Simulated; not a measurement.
# LiF (Griceite, Fm-3m): mode 4 T1u against volume, fitted and tested on a withheld row

System: LiF (Griceite, Fm-3m), 1 Li and 1 F in the cell. From the study “LiF (Griceite, Fm-3m): zone-centre modes under pressure”.

Method: DFT PBE, scalar-relativistic, plane waves, PAW; PAW set soft_1. Settings shared by all rows: cutoff 420 eV. These are harmonic frequencies at zero temperature: anharmonic shifts, linewidths and thermal expansion are left out. Only the zone centre was solved, so an instability at another wavevector cannot show here.

Without the LO-TO term; each mode is tracked from rest by its pattern, and modes that stay within 0.3 cm⁻¹ of each other stand once; shape and atoms are relaxed in each cell where symmetry leaves them free.

Results; the value marked ? is withheld:

```csv
volume (Å³/atom),mode 4 T1u (cm⁻¹)
7.5691,?
7.7373,336.6
7.9055,318.3
8.0737,300.4
8.2419,282.9
8.326,274.3
8.4101,265.8
8.5783,248.8
8.7465,232.0
8.9147,215.3
```

Fit the rows given and predict the mode 4 T1u at volume = 7.5691 Å³/atom.

**Law.** A mode obeys ln ω = const − γ ln V where its Grüneisen parameter γ is constant; over this range γ drifts, so a cubic in u = ln(V/8.326) is fitted. In symbols, ln ω = c0 + c1 u + c2 u² + c3 u³, with mode 4 T1u in cm⁻¹.

**Fit.** Least squares on 9 rows gives c0 = 5.6143, c1 = -3.0997, c2 = -5.41 and c3 = -16.3911.

```csv
volume (Å³/atom),ln ω,computed,fit,computed − fit
7.7373,5.8189,336.6,336.63,-0.03
7.9055,5.7630,318.3,318.20,0.10
8.0737,5.7051,300.4,300.38,0.02
8.2419,5.6451,282.9,282.94,-0.04
8.326,5.6142,274.3,274.32,-0.02
8.4101,5.5827,265.8,265.76,0.04
8.5783,5.5166,248.8,248.76,0.04
8.7465,5.4467,232.0,231.94,0.06
8.9147,5.3720,215.3,215.31,-0.01
```

At u = 0 the slope gives γ = −c1 = 3.1, and γ changes by −2 c2 = 10.8 per unit of ln V.

**Prediction.** At volume = 7.5691 Å³/atom, the fit gives ln ω = 5.8748, so the law predicts 355.95 cm⁻¹. The computed value is 355.4 cm⁻¹, 0.55 below the prediction (0.2 % of it). The row lies beyond the fitted rows, so this is an extrapolation.

Measured cost of this study's runs, whether or not they are used above (PBE, LiF, 2 atoms, cutoff 420 eV), all on 4 threads of Intel Xeon Platinum 8375C at 2.90GHz (Ice Lake), shared host:

| run | k-mesh | runs | wall time |
| --- | --- | --- | --- |
| cell relaxation | 10×10×10 | 1 | 1.6 s |
| cell relaxation | 12×12×12 | 1 | 1.2 s |
| DFPT phonons and Raman tensors | 12×12×12 | 1 | 28 s |
| SCF | 12×12×12 | 9 | 0.33 to 0.49 s each |
| DFPT phonons | 12×12×12 | 9 | 2.7 to 3.5 s each |

[Logs are printed without paths, hosts, clocks, repeated set-up lines and the standing remarks that a program may print on its own settings, such as how far it seeks lower states.]

[Hosts, paths, dates, database ids (printed as entryN), source tags and the programs' standing remarks are cut or masked in the printed files.]
